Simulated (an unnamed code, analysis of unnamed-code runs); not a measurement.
## Reproducing a measured optical absorption band: F centre in BaF2

Subject: F centre in BaF2. Wanted: its optical absorption band, in one set-up (HSE06 on PBE structures, 96-site cell, PBE lattice, 420 eV, k: the zone centre alone). The model is a cell of 96 host atoms with 1 F taken out. The excitation energy is a difference of total energies with one electron moved up within one spin channel. Exact exchange opens the gap, stiffens bonds and lessens the self-interaction error, at many times the cost.

What was measured. Vertical absorption energy: 2.03 eV, by optical absorption (quoted in “Electron-hole and exciton processes in CaF2, SrF2, and BaF2 crystals (Review)”, 2024, P.A. Rodnyi, quoting earlier work (2008)). The calculation is set beside it at the end.

Program: the unnamed code. Level of theory: plane-wave PAW DFT, PBE; relaxation of all atoms of a defect supercell. Results are calculated unless marked as measured.

## 1. The structure

The cell holds 95 atoms: 32 Ba and 63 F. Cell: a = 12.492 Å, b = 12.492 Å, c = 12.492 Å, α = 90.0°, β = 90.0°, γ = 90.0°. It derives from BaF2 (space group Fm-3m). Nearest the centre at fractional (0.375, 0.375, 0.375): Ba15 at 2.70 Å, Ba26 at 2.70 Å, Ba49 at 2.70 Å, Ba84 at 2.70 Å, F8 at 3.12 Å, F7 at 3.12 Å, F6 at 3.12 Å, F30 at 3.12 Å.

The host's primitive cell comes from a first run (plane-wave PAW DFT, PBE; relaxation of the host's cell and atoms): vectors of 4.417, 4.417 and 4.417 Å. That is 20.31 Å³ an atom, 2.2 % over the diffraction cell's volume. The supercell is built on it.

## 2. Relaxation, charge 0

Every later number rests on the structure around the defect, so the atoms are relaxed at the host's lattice first.

relax/input.yaml reads:

```yaml
relax:
  f_tol: 0.02
  max_steps: 80
  escape_saddle: false
crystal:
  lattice:
    - [12.49198254, 0.0, 0.0]
    - [0.0, 12.49198254, 0.0]
    - [0.0, 0.0, 12.49198254]
  atoms:
    - { symbol: Ba, position: [0.0, 0.0, 0.0] }
    - { symbol: Ba, position: [0.0, 0.25, 0.25] }
    - { symbol: Ba, position: [0.25, 0.0, 0.25] }
    - { symbol: Ba, position: [0.25, 0.25, 0.0] }
    - { symbol: F, position: [0.125, 0.125, 0.125] }
    - { symbol: F, position: [0.125, 0.375, 0.375] }
    - { symbol: F, position: [0.375, 0.125, 0.375] }
    - { symbol: F, position: [0.375, 0.375, 0.125] }
    - { symbol: F, position: [0.125, 0.125, 0.375] }
    - { symbol: F, position: [0.125, 0.375, 0.125] }
    - { symbol: F, position: [0.375, 0.125, 0.125] }
[... 3 atom lines left out ...]
    - { symbol: Ba, position: [0.25, 0.25, 0.5] }
    - { symbol: F, position: [0.125, 0.125, 0.625] }
[... 2 atom lines left out ...]
    - { symbol: F, position: [0.375, 0.375, 0.625] }
[... 1 atom line left out ...]
    - { symbol: F, position: [0.125, 0.375, 0.625] }
    - { symbol: F, position: [0.375, 0.125, 0.625] }
    - { symbol: F, position: [0.375, 0.375, 0.875] }
[... 2 atom lines left out ...]
    - { symbol: Ba, position: [0.25, 0.5, 0.25] }
[... 1 atom line left out ...]
    - { symbol: F, position: [0.125, 0.625, 0.125] }
[... 1 atom line left out ...]
    - { symbol: F, position: [0.375, 0.625, 0.375] }
[... 1 atom line left out ...]
    - { symbol: F, position: [0.125, 0.625, 0.375] }
[... 1 atom line left out ...]
    - { symbol: F, position: [0.375, 0.625, 0.125] }
    - { symbol: F, position: [0.375, 0.875, 0.375] }
    - { symbol: Ba, position: [0.0, 0.5, 0.5] }
[... 1 atom line left out ...]
    - { symbol: Ba, position: [0.25, 0.5, 0.75] }
    - { symbol: Ba, position: [0.25, 0.75, 0.5] }
    - { symbol: F, position: [0.125, 0.625, 0.625] }
[... 5 atom lines left out ...]
    - { symbol: F, position: [0.375, 0.625, 0.625] }
[... 2 atom lines left out ...]
    - { symbol: Ba, position: [0.5, 0.25, 0.25] }
[... 2 atom lines left out ...]
    - { symbol: F, position: [0.625, 0.125, 0.125] }
    - { symbol: F, position: [0.625, 0.375, 0.375] }
[... 2 atom lines left out ...]
    - { symbol: F, position: [0.625, 0.125, 0.375] }
    - { symbol: F, position: [0.625, 0.375, 0.125] }
[... 1 atom line left out ...]
    - { symbol: F, position: [0.875, 0.375, 0.375] }
    - { symbol: Ba, position: [0.5, 0.0, 0.5] }
    - { symbol: Ba, position: [0.5, 0.25, 0.75] }
[... 1 atom line left out ...]
    - { symbol: Ba, position: [0.75, 0.25, 0.5] }
    - { symbol: F, position: [0.625, 0.125, 0.625] }
[... 4 atom lines left out ...]
    - { symbol: F, position: [0.625, 0.375, 0.625] }
[... 2 atom lines left out ...]
    - { symbol: Ba, position: [0.5, 0.5, 0.0] }
    - { symbol: Ba, position: [0.5, 0.75, 0.25] }
    - { symbol: Ba, position: [0.75, 0.5, 0.25] }
[... 1 atom line left out ...]
    - { symbol: F, position: [0.625, 0.625, 0.125] }
[... 3 atom lines left out ...]
    - { symbol: F, position: [0.625, 0.625, 0.375] }
[... 3 atom lines left out ...]
    - { symbol: Ba, position: [0.5, 0.5, 0.5] }
[... 3 atom lines left out ...]
    - { symbol: F, position: [0.625, 0.625, 0.625] }
[... 6 atom lines left out ...]
    - { symbol: F, position: [0.875, 0.875, 0.875] }
basis:
  ecutwfc: 420
  xc_grid: 2
hamiltonian:
  xc: pbe
kpoints:
  mp_grid: { grid: [1, 1, 1] }
magnetization:
  spin_polarized: true
  initial_magnetization: 1
  spin_locking: { lock_magnetization: hard }
scf:
  occupations: { method: fermi_dirac, width: 0.01 }
  max_iter: 120
output:
  forces: true
checkpoint:
  write: "../relax.run"
  compress: false
  write_wavefunctions: true
  write_every: 100000
```

On the command line:

```console
$ dft run input.yaml --threads 32 --pin off --max-ram 131891MiB --backend cuda --events-out ev --progress --plain --runs-dir out
```

Numbers of over 12 decimals in the logs are rounded to 6 here.

The program printed:

```text
[... repeated set-up lines and file paths are left out, and long positions are rounded to six places ...]
Engine: dft, aarch64-unknown-linux-gnu
Pseudopotentials: kind: paw
Pseudopotential: Ba, paw, valence charge 10, recommended cutoff 420 eV (normal), Ba.paw
Pseudopotential: F, paw, valence charge 7, recommended cutoff 420 eV (normal), F.paw
Functional definition: PBE
  parameter kappa = 0.804
  parameter beta = 0.066725
  exchange = pbe_x(kappa = kappa, mu = beta*pi^2/3)
  correlation = pbe_c(beta = beta)
[...]
Crystal: 95 atoms, lattice volume = 1949.369 Å³
Basis set: ecut = 420 eV, 38089 PW (Γ), exchange–correlation on 180×180×180 points (8 copies of the dense FFT grid, shifted against one another)
Bands: 476, of which v1, the nominal top of the filled ones, is band 381 counted from 1 (380 counted from 0)
Symmetry: 24 space group operations
Space group: P-43m (ITA 215), of the structure as read, at distance tolerance 1.2e-4 Å
Magnetic group: BNS 215.70 (UNI 1572), of the structure as read, at distance tolerance 1.2e-4 Å
k-points: 1
Non-local potential: Ba, projectors of the file, l = 0: 3, l = 1: 2, l = 2: 2, l = 3: 2
Non-local potential: F, projectors of the file, l = 0: 2, l = 1: 2, l = 2: 1
PAW form: soft (Blöchl's): semilocal exchange-correlation on the pseudo side does not see the compensation charge
PAW one-centre angular grid: Ba, 194 points (default); XC on 64 Gauss nodes
PAW one-centre angular grid: F, 110 points (default); XC on 64 Gauss nodes
Initial density: superposition of atomic densities (chi_scale 0.1, normalization cell, long waves kept (reshape's long-wave potential 0.37 eV rms))
Starting moments: Σ|m| = 1 μB on 95 of 95 sites
Initial wavefunctions: pseudopotential atomic-orbital guess
[...]
Functional: x = pbe(κ = 0.804, μ = 0.219515), c = pbe(β = 0.066725)
SCF iter   1: F=—  HF=-241600.131634 eV  |Δ(HF+E_count)|=         —  Δρ=7.25e-2 (↑7.25e-2 ↓7.18e-2)  dr2=3.70e2  dr2_m=5.29e-2  M=1.000 μB ∫|m|=1.099 μB  Hψ=5422
preconditioner: auto → Resta (q_TF=auto, 2.332 Å⁻¹)  ε∞=3.9  [insulator: Δε(μ)=1.240 eV  Ē_g=13.086 eV  σ=0.010 eV  W_gap=1.00  n_scr=436 (ndim 8)  ℏωp=22.2 eV  f_vac=0.000  D(μ)=0.00/eV (n_scr^D=0)  ε∞_Penn≈3.9]
spin=Collinear: Resta preconditioning applied to the charge; magnetization (m = ρ↑ − ρ↓) channel mixes plain (no charge-response kernel on spin).
SCF iter   2: F=—  HF=-241520.572788 eV  |Δ(HF+E_count)|=    7.96e1  Δρ=1.74e-2 (↑1.74e-2 ↓1.70e-2)  dr2=4.71e1  dr2_m=3.25e-2  M=1.000 μB ∫|m|=1.066 μB  Hψ=2184
[...]
SCF iter  10: F=-241505.107144 eV  HF=-241505.107137 eV  |Δ(HF+E_count)|=   8.56e-5  Δρ=8.19e-6 (↑8.19e-6 ↓7.87e-6)  dr2=5.27e-6  dr2_m=8.89e-9  M=1.000 μB ∫|m|=1.011 μB  Hψ=3173
SCF 1 converged in 10 iterations: F = -241505.107144 eV  dr2 = 5.27e-6
  greatest PAW one-centre occupation: 0.956 electrons in one spin orbital (limit 2), on the Ba atom at site 25 (counted from 0), in its partial waves of l = 0
relax step   1: F+E_penalty+E_count = -241505.10714368 eV  Δ(F+E_penalty+E_count) = +0.000e0 eV  max|allowed force component| = 1.497e-1 eV/Å  Δτ_max = 0.0000 Å  (10 SCF iters, dr2 threshold 1.00e-5 eV, accepted)
[... the SCF cycles and remarks between the steps are left out from here to the last step ...]
relax step   2: F+E_penalty+E_count = -241504.87073435 eV  Δ(F+E_penalty+E_count) = +2.364e-1 eV  max|allowed force component| = 4.534e-1 eV/Å  Δτ_max = 0.1920 Å  (10 SCF iters, dr2 threshold 1.40e-6 eV, rejected (line search))
relax step   3: F+E_penalty+E_count = -241505.13346648 eV  Δ(F+E_penalty+E_count) = -2.632e-2 eV  max|allowed force component| = 2.495e-2 eV/Å  Δτ_max = 0.0534 Å  (9 SCF iters, accepted)
[...]
SCF iter   1: F=—  HF=-241505.130241 eV  |Δ(HF+E_count)|=         —  Δρ=1.15e-4 (↑1.15e-4 ↓1.14e-4)  dr2=1.68e-3  dr2_m=7.75e-6  M=1.000 μB ∫|m|=1.011 μB  Hψ=2649
[...]
SCF iter   2: F=—  HF=-241505.129930 eV  |Δ(HF+E_count)|=   3.11e-4  Δρ=7.70e-5 (↑7.70e-5 ↓7.60e-5)  dr2=8.08e-4  dr2_m=3.29e-6  M=1.000 μB ∫|m|=1.010 μB  Hψ=1654
SCF iter   3: F=—  HF=-241505.131276 eV  |Δ(HF+E_count)|=   1.35e-3  Δρ=1.52e-5 (↑1.41e-5 ↓1.52e-5)  dr2=1.73e-5  dr2_m=6.74e-8  M=1.000 μB ∫|m|=1.010 μB  Hψ=1351
SCF iter   4: F=—  HF=-241505.134302 eV  |Δ(HF+E_count)|=   3.03e-3  Δρ=8.56e-6 (↑8.31e-6 ↓8.56e-6)  dr2=4.44e-6  dr2_m=2.57e-8  M=1.000 μB ∫|m|=1.010 μB  Hψ=1496
SCF iter   5: F=—  HF=-241505.134299 eV  |Δ(HF+E_count)|=   3.22e-6  Δρ=1.49e-6 (↑1.37e-6 ↓1.49e-6)  dr2=2.06e-7  dr2_m=2.78e-9  M=1.000 μB ∫|m|=1.010 μB  Hψ=1496
SCF iter   6: F=-241505.134299 eV  HF=-241505.134299 eV  |Δ(HF+E_count)|=   5.44e-8  Δρ=5.96e-7 (↑5.96e-7 ↓5.33e-7)  dr2=3.36e-8  dr2_m=1.61e-10  M=1.000 μB ∫|m|=1.010 μB  Hψ=2483
SCF 4 converged in 6 iterations: F = -241505.134299 eV  dr2 = 3.36e-8
relax step   4: F+E_penalty+E_count = -241505.13429925 eV  Δ(F+E_penalty+E_count) = -8.328e-4 eV  max|allowed force component| = 3.787e-3 eV/Å  Δτ_max = 0.0060 Å  (6 SCF iters, accepted)
[...]
NSCF: frozen V_eff on 1 k-points
the band table was solved once a step of the walk had ended and its energy, with any forces and stress, was formed, with the checks that follow a solve (4679 applications of the Hamiltonian). They found nothing against the state; [...]
SCF converged after 6 iterations
Stability checked in part: among states of this total moment the steps that led to this state did not find it unstable. No probe was made; neither looks for a lower state of another moment (fixed_total_moment; see scf.lower_state_search)
Magnetization: 1.0000 μB (381.0000 up, 380.0000 down)
Absolute magnetization: 1.0122 μB (∫|ρ↑−ρ↓|, with the PAW one-centre terms)
Spin contamination: 0.0004 ħ² per cell (⟨S²⟩ above its minimum at these occupations)
Per-site moments (μB) at R_I (Å): [(6.21544243008804e-5, 1.114953), (0.000309865, 1.115151), (0.000309865, 1.115151), [... 6 left out ...]
Free energy (F): -241505.134299 eV
Harris-Foulkes:  -241505.134299 eV  (|F-HF|=1.66e-8)
Internal energy: -241505.134299 eV  (E = F + TS)
E sigma→0 (E₀):  -241505.134299 eV
Fermi energy:    8.851719 (↑ 9.112082, ↓ 6.082751) eV
--- Per-component energies (eV) ---
  E_band       = -3417.888292
  E_kinetic    = 18451.680972
  E_local      = -50010.203073  (includes V_loc(G=0)·N_el)
  E_nonlocal   = 6436.421671
  E_hartree    = 18933.946484
  E_xc         = -10475.828656
  E_vxc        = -10869.900972  (∫ρ·V_xc dr)
  E_paw        = -179847.758954  (= ΣΔE_a)
  E_vpaw       = -5293.911168  (= ΣTr[D̂ρ^β])
  E_aug_tail   = 0.129806  (compensation charges beyond the density's cutoff)
  E_ewald      = -44993.522549
  E_smearing   = -0.000000  (= −TS)
  E_closure    = 0.000000  (closes the sum)
  Σ components = -241505.134299   (vs F -241505.134299, Δ=0.00e0)
--- Forces (eV/Å), atoms counted from 1 ---
  atom   1  Ba    -0.00025126    -0.00025126    -0.00025126
  atom   2  Ba    -0.00143843    -0.00091985    -0.00091985
  [... 3 atoms left out ...]
  atom   6  F     -0.00164907    -0.00000000     0.00000000
  [... 89 more lines of this table ...]
  max |Σ_I F_I| component: 4.42e-18 eV/Å
--- Band table (eV) ---
  k-point 0 ↑: bands = ["-20.1541", "-20.0386", "-20.0386", "-20.0386", "-20.0322", "-20.0271", "-20.0271", "-19.9856", "-19.9856", [... rest cut ...]
  k-point 0 ↓: bands = ["-20.1502", "-20.0309", "-20.0309", "-20.0309", "-20.0268", "-20.0268", "-20.0218", "-19.9723", "-19.9723", [... rest cut ...]
--- Relaxed structure (4 steps of the walk, 3 accepted, 0 SCFs on fresh bases) ---
  F+E_penalty+E_count = -241505.13429925 eV   max|allowed force component| = 3.787e-3 eV/Å
  atoms:
    - { symbol: Ba, position: [3.534828916017953e-5, 3.534828916017956e-5, 3.5348289160179546e-5] }
    - { symbol: Ba, position: [0.000272, 0.250067, 0.250067] }
    [... 3 atoms left out ...]
    - { symbol: F, position: [0.126253, 0.375000, 0.375000] }
  [... 89 more lines of this table ...]
```

Wall time 5.5 s (1 × NVIDIA GB200 with 32 threads of Arm Neoverse V2, shared host); peak memory 2.1 GiB; 18 s of CPU time.

Step by step:

```tsv
step	energy less that of the first step (eV)	largest force component (eV/Å)
1	0.0000	0.1497
2	0.2364	0.4534
3	-0.0263	0.0250
4	-0.0272	0.0038
```

Relaxation step 2 was tried and not accepted.

Forces are held to the 24 operations that the run works with; a distortion that breaks them can't arise in this run.

The atoms that moved most (Å):

```tsv
atom	dx	dy	dz	length
Ba84	0.027	0.027	0.027	0.047
Ba26	-0.027	0.027	-0.027	0.047
Ba49	0.027	-0.027	-0.027	0.047
Ba15	-0.027	-0.027	0.027	0.047
F52	0.015	-0.015	-0.015	0.026
F16	-0.015	-0.015	0.015	0.026
F28	-0.015	0.015	-0.015	0.026
F88	0.015	0.015	0.015	0.026
```

The atoms nearest to the centre after the run:

```tsv
atom	distance (Å)
Ba15	2.752
Ba26	2.752
Ba49	2.752
Ba84	2.752
F8	3.107
F7	3.107
F6	3.107
F30	3.107
F53	3.107
F19	3.107
```

Numbers from this step:

```yaml
free_energy: -241505.1343 eV
total_moment: 1 μB
integral_of_the_absolute_spin_density: 1.012 μB
spin_contamination: 3.80e-4
```

The relaxation ends 0.3 meV an atom lower, with a largest force component of 0.0038 eV/Å.

## 3. Ground state

Both spins' levels are needed to pick the two between which the electron moves, so the ground state is solved with empty bands.

This step: plane-wave PAW DFT, HSE06; single point of a defect supercell on the structure relaxed with PBE.

ground/input.yaml reads:

```yaml
crystal:
  lattice:
    - [12.49198254, 0.0, 0.0]
    - [0.0, 12.49198254, 0.0]
    - [0.0, 0.0, 12.49198254]
  atoms:
    - { symbol: Ba, position: [3.5348e-05, 3.5348e-05, 3.5348e-05] }
    - { symbol: Ba, position: [0.000272002, 0.250067482, 0.250067482] }
[... 3 atom lines left out ...]
    - { symbol: F, position: [0.126252672, 0.375, 0.375] }
    - { symbol: F, position: [0.375, 0.126252672, 0.375] }
    - { symbol: F, position: [0.375, 0.375, 0.126252672] }
[... 6 atom lines left out ...]
    - { symbol: Ba, position: [0.247810453, 0.247810453, 0.502189547] }
[... 3 atom lines left out ...]
    - { symbol: F, position: [0.375, 0.375, 0.623747328] }
[... 1 atom line left out ...]
    - { symbol: F, position: [0.124543796, 0.374417744, 0.625456204] }
    - { symbol: F, position: [0.374417744, 0.124543796, 0.625456204] }
[... 3 atom lines left out ...]
    - { symbol: Ba, position: [0.247810453, 0.502189547, 0.247810453] }
[... 3 atom lines left out ...]
    - { symbol: F, position: [0.375, 0.623747328, 0.375] }
[... 18 atom lines left out ...]
    - { symbol: Ba, position: [0.502189547, 0.247810453, 0.247810453] }
[... 3 atom lines left out ...]
    - { symbol: F, position: [0.623747328, 0.375, 0.375] }
[... 30 atom lines left out ...]
    - { symbol: Ba, position: [0.502189547, 0.502189547, 0.502189547] }
[... 10 atom lines left out ...]
    - { symbol: F, position: [0.875, 0.875, 0.875] }
basis:
  ecutwfc: 420
  xc_grid: 2
hamiltonian:
  xc: hse06
kpoints:
  mp_grid: { grid: [1, 1, 1] }
magnetization:
  spin_polarized: true
  initial_magnetization: 1
  spin_locking: { lock_magnetization: hard }
scf:
  occupations: { method: fermi_dirac, width: 0.01 }
  max_iter: 120
  n_extra_bands: 30
  lower_state_search: "off"
output:
  forces: true
  eigenvalues: true
checkpoint:
  read: "../relax.run"
  write: "../ground.run"
  compress: false
  write_wavefunctions: true
  write_every: 100000
```

The program printed:

```text
[...]
Warning: the band count 411 (scf.n_extra_bands) hosts the net moment |M| = 1.0000 μB (N_el = 761) but caps the reachable moment at 2·n_bands − N_el = 61.0000 μB, below the 476 bands that the automatic rule leaves for it — a moment growing past the seed, or [...]
Warning: checkpoint.read: hamiltonian.xc differs: saved pbe, current hse06; the SCF iterates under this deck's functional from the saved state
[...]
Crystal: 95 atoms, lattice volume = 1949.369 Å³
Basis set: ecut = 420 eV, 38089 PW (Γ), exchange–correlation on 180×180×180 points (8 copies of the dense FFT grid, shifted against one another)
Bands: 411, of which v1, the nominal top of the filled ones, is band 381 counted from 1 (380 counted from 0)
Symmetry: 24 space group operations
[...]
k-points: 1
[...]
Starting moments: Σ|m| = 1 μB on 95 of 95 sites; this step starts from the density that it was given
[...]
this state was not tested for a lower state beside it, because the functional holds exact exchange (a hybrid, or Hartree-Fock), whose exchange loop this test does not read (fock_operator); [...]
hybrid SCF converged: 2 outer / 15 inner (+4 warm-up), last move |dexx| = 1.12e-5 eV, tail = 1.57e-7 eV
Magnetization: 1.0000 μB (381.0000 up, 380.0000 down)
Absolute magnetization: 1.0173 μB (∫|ρ↑−ρ↓|, with the PAW one-centre terms)
[...]
Per-site moments (μB) at R_I (Å): [(2.4144497391989397e-5, 1.114953), (0.00021601, 1.115151), (0.00021601, 1.115151), [... 6 left out ...]
Free energy (F): -241650.686111 eV
[...]
Internal energy: -241650.686111 eV  (E = F + TS)
E sigma→0 (E₀):  -241650.686111 eV
Fermi energy:    8.875987 (↑ 9.137184, ↓ 5.489833) eV
[...]
--- Forces (eV/Å), atoms counted from 1 ---
  atom   1  Ba     0.00125396     0.00125396     0.00125396
  atom   2  Ba     0.00672037     0.00435742     0.00435742
  [... 3 atoms left out ...]
  atom   6  F     -0.04041987    -0.00000000     0.00000000
  [... 89 more lines of this table ...]
  max |Σ_I F_I| component: 1.43e-17 eV/Å
--- Band table (eV) ---
[...]
```

It took 16 s on 1 × NVIDIA GB200 with 32 threads; peak memory 2.9 GiB.

Read from the output:

* free energy: -241650.6861 eV
* total moment: 1 μB
* integral of the absolute spin density: 1.017 μB
* spin contamination: 2.96e-4

(Part 1 of 2 ends here.)

[Logs are printed without paths, hosts, clocks, repeated set-up lines and the standing remarks that a program may print on its own settings, such as how far it seeks lower states.]

[Hosts, paths, dates, database ids (printed as entryN), source tags and the programs' standing remarks are cut or masked in the printed files.]

[For some hosts the program warned that the k-mesh of the response run may be too coarse for force constants and the static dielectric constant; such warnings are not shown here.]
